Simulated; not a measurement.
# ZnO (P6_3mc): V_Zn, q = 0, part 2 of 2

One charge state (0) of a vacancy in ZnO (P6_3mc), run in a cell of 72 host atoms with 1 Zn taken out.

Plane-wave PAW DFT, r2SCAN; relaxation and single points of a defect supercell.

So far: Set-up; Relaxation, r2SCAN.

## 3. Levels and charges at this geometry

Level of this step: plane-wave PAW DFT, r2SCAN; single point of a neutral defect supercell on the structure relaxed with r2SCAN; PAW set soft_1.

The relaxed structure is kept and the sampling changed to a 2×2×2 shifted mesh. This run also reports how far each state near the gap is spread.

The sampling is now a 2×2×2 shifted mesh.

The input, q0.point/input.yaml:

```yaml
crystal:
  checkpoint: "../q0.relax.run"
  host: checkpoint
basis:
  ecutwfc: 500
  xc_grid: 2
hamiltonian:
  xc: r2scan
  pseudopotentials: { kind: paw, paw: { folder: soft_1 } }
kpoints:
  mp_grid: { grid: [2, 2, 2], shift: [0.5, 0.5, 0.5] }
scf:
  occupations: { method: fermi_dirac, width: 0.01 }
  max_iter: 100
output:
  forces: true
  eigenvalues: true
  charged_corrections:
    epsilon: [5.3, 5.3, 5.34]
    static_epsilon: [10.07, 10.07, 10.93]
    defect_position: [0.444444, 0.555556, 0.500209]
  eigenstates: { localisation: true }
  populations: true
  band_densities: [{ bands: [v1, v1] }, { bands: [c1, c1] }]
  write_density: true
  write_potential: true
  volumetric_format: npy
  elf: true
checkpoint:
  read: "../q0.relax.run"
  write: "../q0.point.run"
  compress: false
  write_wavefunctions: false
  write_every: 100000
```

Started as:

```bash
dft run input.yaml --threads 4 --pin off --max-ram 15073MiB --backend cpu --events-out ev --progress --plain --runs-dir out
```

Numbers of over 12 decimals in the logs are rounded to 6 here.

Output:

```text
[...]
crystal.checkpoint: the structure is that of <dir>, a `relax` run, at its step 6: its result, under r2scan at a charge of 0 e; 71 atoms read, 0 with a starting moment; crystal.structure_sha256 for this input is
[...]
Crystal: 71 atoms, lattice volume = 775.998 Å³
Basis set: ecut = 500 eV, 19669 PW (Γ), exchange–correlation on 144×144×150 points (8 copies of the dense FFT grid, shifted against one another)
Bands: 389, of which v1, the nominal top of the filled ones, is band 318 counted from 1 (317 counted from 0)
Symmetry: 1 space group operations
[...]
k-points: 4 of 8 (time reversal used)
[...]
Stability of the state it starts from, as read at its close in the unpolarized treatment: not read negative (Ritz values of 1 − χ₀K, real part plus size of imaginary part, from 1.1 to 1.1, by its mixing steps under no symmetry)
[...]
SCF iter  23: F=-136882.710794 eV  HF=-136882.710794 eV  |F-HF|=4.73e-8  |Δ(HF+E_count)|=   8.91e-9  Δρ=2.67e-6  dr2=5.58e-8  dr2_τ=9.87e-10  ethr=1.57e-11  ⟨swp⟩=8.0  Hψ=8948  notcnv=0
SCF 1 converged in 23 iterations: F = -136882.710794 eV  dr2 = 5.58e-8
[...]
SCF converged after 23 iterations
Free energy (F): -136882.710794 eV
[...]
Internal energy: -136882.697450 eV  (E = F + TS)
E sigma→0 (E₀):  -136882.704122 eV
Entropy (-TS):   -0.013344 eV (-0.188 meV/atom)
Fermi energy:    7.900294 eV
[...]
--- Forces (eV/Å), atoms counted from 1 ---
  atom   1  Zn     0.08634539    -0.01476710    -0.00189759
  atom   2  Zn     0.02170596     0.01151585     0.00804079
  [... 6 atoms left out ...]
  atom   9  Zn     0.07129107    -0.04732205    -0.00596112
  [... 1 atom left out ...]
  atom  11  O      0.04353955    -0.08513344     0.00522430
  [... 1 atom left out ...]
  atom  13  Zn    -0.00645808     0.00108214     0.00680168
  [... 19 atoms left out ...]
  atom  33  Zn     0.06501599    -0.02002926     0.04728472
  [... 1 atom left out ...]
  atom  35  O      0.01656418     0.00413049     0.01461338
  [... 1 atom left out ...]
  atom  37  Zn    -0.00482825     0.01282515    -0.01197211
  [... 1 atom left out ...]
  atom  39  O     -0.05955467     0.02504724     0.04581740
  atom  40  Zn     0.06714320    -0.00715324     0.01587474
  [... 1 atom left out ...]
  atom  42  O      0.10847459    -0.02773449    -0.00172257
  [... 1 atom left out ...]
  atom  44  Zn    -0.03994281     0.01869215     0.00373255
  [... 27 atoms left out ...]
  max |Σ_I F_I| component: 1.32e-2 eV/Å
--- Band table (eV) ---
[...]
[... further k-points left out ...]
--- Löwdin populations: 71 sites ---
  site symbol       q [e]
     0     Zn     10.4949
     1     Zn     10.4926
  [... 6 atoms left out ...]
     8     Zn     10.4838
  [... 1 atom left out ...]
    10      O      7.2122
  [... 1 atom left out ...]
    12     Zn     10.4793
  [... 19 atoms left out ...]
    32     Zn     10.4815
  [... 1 atom left out ...]
    34      O      7.2134
  [... 1 atom left out ...]
    36     Zn     10.4776
  [... 1 atom left out ...]
    38      O      7.2255
    39     Zn     10.4831
  [... 1 atom left out ...]
    41      O      7.2132
  [... 1 atom left out ...]
    43     Zn     10.4791
  [... 27 atoms left out ...]
  spilling = 0.009349 (of n_electrons = 636.000000)
--- Band densities, each state counted as filled ---
  window                                       electrons  max residual (eV)  cut levels
  bands: [v1, v1]                               2.000000             3.9e-9           0
  bands: [c1, c1]                               2.000000             6.4e-6           0
```

Run time: 4.2 min. Hardware: 4 threads of Arm Neoverse V2, shared host; peak memory 6.7 GiB; 17 min of CPU time.

Under r2SCAN at a 2×2×2 shifted mesh the largest force component on this structure is 0.12 eV/Å, so it isn't at rest in these settings.

From eigenstates.tsv, first k-point; energies on the run's zero. The participation number counts the atoms that a state is spread over, of 71; bands count from 0.

```csv
spin,band,energy (eV),occupation,participation,largest share on,share
both,313,7.551,2.00,46.2,O39,0.07
both,314,7.572,2.00,53.6,O39,0.05
both,315,7.616,2.00,42.2,O39,0.07
both,316,7.671,2.00,32.2,O11,0.11
both,317,7.817,2.00,15.6,O39,0.21
both,318,7.896,1.23,22.9,O35,0.15
both,319,10.885,0.00,69.3,O54,0.02
both,320,11.760,0.00,58.1,O62,0.03
both,321,11.841,0.00,56.8,Zn34,0.03
both,322,12.103,0.00,67.3,O24,0.02
both,323,12.714,0.00,56.2,O27,0.03
```

Löwdin populations of the atoms near the centre, and their excess over far atoms of the same element, which can also hold differences between inequivalent host sites (the log counts sites from 0):

```csv
atom,distance from the centre (Å),electrons,excess
O39,1.84,7.225,-0.093
O11,1.88,7.212,-0.106
O42,1.91,7.213,-0.105
O35,1.93,7.213,-0.105
Zn13,2.98,10.479,-0.012
Zn44,2.98,10.479,-0.012
Zn37,2.99,10.478,-0.014
Zn33,3.01,10.482,-0.010
```

Valence density in the ac plane at fractional y = 0.556, through the centre, with atoms of Zn and O within 0.45 Å of it. It is the smooth field of the valence electrons, not physical close to the nuclei.

Ten steps, logarithmic in the rise over the least value, from '0' (0 e/Å³) to '9' (30 e/Å³), each cell a mean:
```
13785211126984111136862111
11232111112442111112321111
00000011100110111100000011
00000000000000000000000000
00010001000000000000100011
12332111112221111112321111
24564211124553211125653111
14665211125664211135663100
12443100013543100023442000
01221100001111000012221000
02564100000000000024541000
13897210000000000138973111
13786211100000011137862111
11232111100000011112321111
00000011000000011000000011
00000000000000000000000000
00010011100000011000100011
12332112111221111112321111
13564211124553111135653111
14665210125664200135653100
12443100013553100024432000
01221100012221000012221000
12553100012432000024541000
14896210125984100138973111
```
Columns run along a (9.4 Å), rows up along c (10.1 Å). Atoms in or near the plane, at fractional coordinates: Zn at (0.11, 0.00), O at (0.11, 0.19), Zn at (0.12, 0.50), O at (0.11, 0.69), Zn at (0.44, 0.99), O at (0.45, 0.18), O at (0.45, 0.68), Zn at (0.77, 0.00), O at (0.78, 0.19), Zn at (0.77, 0.50), O at (0.78, 0.69).

Electrostatic potential energy in the ac plane at fractional y = 0.556, through the centre, with atoms of Zn and O within 0.45 Å of it. With pseudopotentials it is smooth inside the atoms' cores, unlike the true potential.

Ten even steps from '0' (-48 eV) to '9' (16 eV), each cell a mean:
```
84002689861003799851015899
97546899985336899985468999
99889999998888999998889999
99999999999999999999999999
89999988899999988999999888
88778877789889877898788877
86335877786337877884247878
95224888884225888873137989
98557999997458999996568999
98778899999999999987788999
86213799999999999863237999
83000589999999999840005899
84101689999999999850015899
97546899999999999975458999
99888999999999999998889999
99999999999999999999999999
89999987889999888899999888
88778876788888867888788877
86325887886347877873247877
96224898984125888973137988
98557999996447999986568999
98778999998778999987788999
85224799985346899863137899
73001589861003799840005899
```
Columns run along a (9.4 Å; values clipped at the 3rd and 97th percentile), rows up along c (10.1 Å). Atoms in or near the plane, at fractional coordinates: Zn at (0.11, 0.00), O at (0.11, 0.19), Zn at (0.12, 0.50), O at (0.11, 0.69), Zn at (0.44, 0.99), O at (0.45, 0.18), O at (0.45, 0.68), Zn at (0.77, 0.00), O at (0.78, 0.19), Zn at (0.77, 0.50), O at (0.78, 0.69).

ELF in the ac plane at fractional y = 0.556, through the centre, with atoms of Zn and O within 0.45 Å of it. It is the smooth field of the valence electrons, not physical close to the nuclei.

Ten even steps from '0' (0.00) to '9' (0.83), each cell a mean:
```
21000146310000255210001366
31111257511011367411111476
21111245411111255311111344
10000012100000122100000111
12332111112331111112331111
26887311126885211148884111
49879511159888311279787211
59769711269569511288588411
48998510169999510269997300
12332100026885100123332100
11001111001220001110011111
11000124310000243110001243
21000147740001476310001366
31111257740001577411111477
21111245420000344311111354
10000011100000111100000111
11332111111221111112321111
16887311125774111148884111
39879611149888311289797211
59769721279569511388588311
47998610269999510279986200
12333200024554200123332100
11001110011011100110001111
10000123110000122110001233
```
Columns run along a (9.4 Å), rows up along c (10.1 Å). Atoms in or near the plane, at fractional coordinates: Zn at (0.11, 0.00), O at (0.11, 0.19), Zn at (0.12, 0.50), O at (0.11, 0.69), Zn at (0.44, 0.99), O at (0.45, 0.18), O at (0.45, 0.68), Zn at (0.77, 0.00), O at (0.78, 0.19), Zn at (0.77, 0.50), O at (0.78, 0.69).

## 4. Summary of results

```yaml
charge: 0
total_moment: none, the run has no spin polarisation
energy_over_the_lowest_state_of_this_charge_uncorrected: 0.03 eV
energy_gained_in_the_first_finished_relaxation_of_this_state_as_set_up: 2.04 eV, from the randomly displaced start
largest_displacement_from_the_ideal_sites: 0.13 Å
atoms_nearest_to_the_centre: O 1.84, O 1.88, O 1.91, O 1.93, Zn 2.98, Zn 2.98, Zn 2.99, Zn 3.01, Zn 3.01, Zn 3.02 Å
states_at_the_filling_edge: filled in part
```

What this shows: At charge 0 the cell relaxes by 2.04 eV from its start (a figure that depends in part on that start) in its first finished relaxation; after the last one (r2SCAN) atoms stand up to 0.13 Å from the ideal sites. place-levels (r2SCAN) holds charge 0 at 2 μB (lowest) and 0 μB (0.03 eV over the lowest), and puts (+1/0) at 0.00 eV (with band filling) and (0/−1) at 0.15 eV above the valence top, with a gap of 1.36 eV. Another run of this charge, with another spin or start, lies 0.03 eV lower under r2SCAN at a 2×2×2 shifted mesh, a margin that sampling or further relaxation can turn. The energy fell by 2.036 eV from the randomly displaced start; against the sites as typed, Zn44 ends farthest off, by 0.13 Å, once the mean shift is taken out. Under r2SCAN at a 2×2×2 shifted mesh, some levels at the filling edge are filled in part, under a smearing of 0.01 eV. Limits: r2SCAN makes the gap too small and tends to spread out bound carriers; force components of up to 0.12 eV/Å remain in a run at the final settings.

[Logs are printed without paths, hosts, clocks, repeated set-up lines and the standing remarks that a program may print on its own settings, such as how far it seeks lower states.]

[Hosts, paths, dates, database ids (printed as entryN), source tags and the programs' standing remarks are cut or masked in the printed files.]

[A defect's name tells the site on which it was built; relaxed atoms can leave that site.]

[For some hosts the program warned that the k-mesh of the response run may be too coarse for force constants and the static dielectric constant; such warnings are not shown here.]
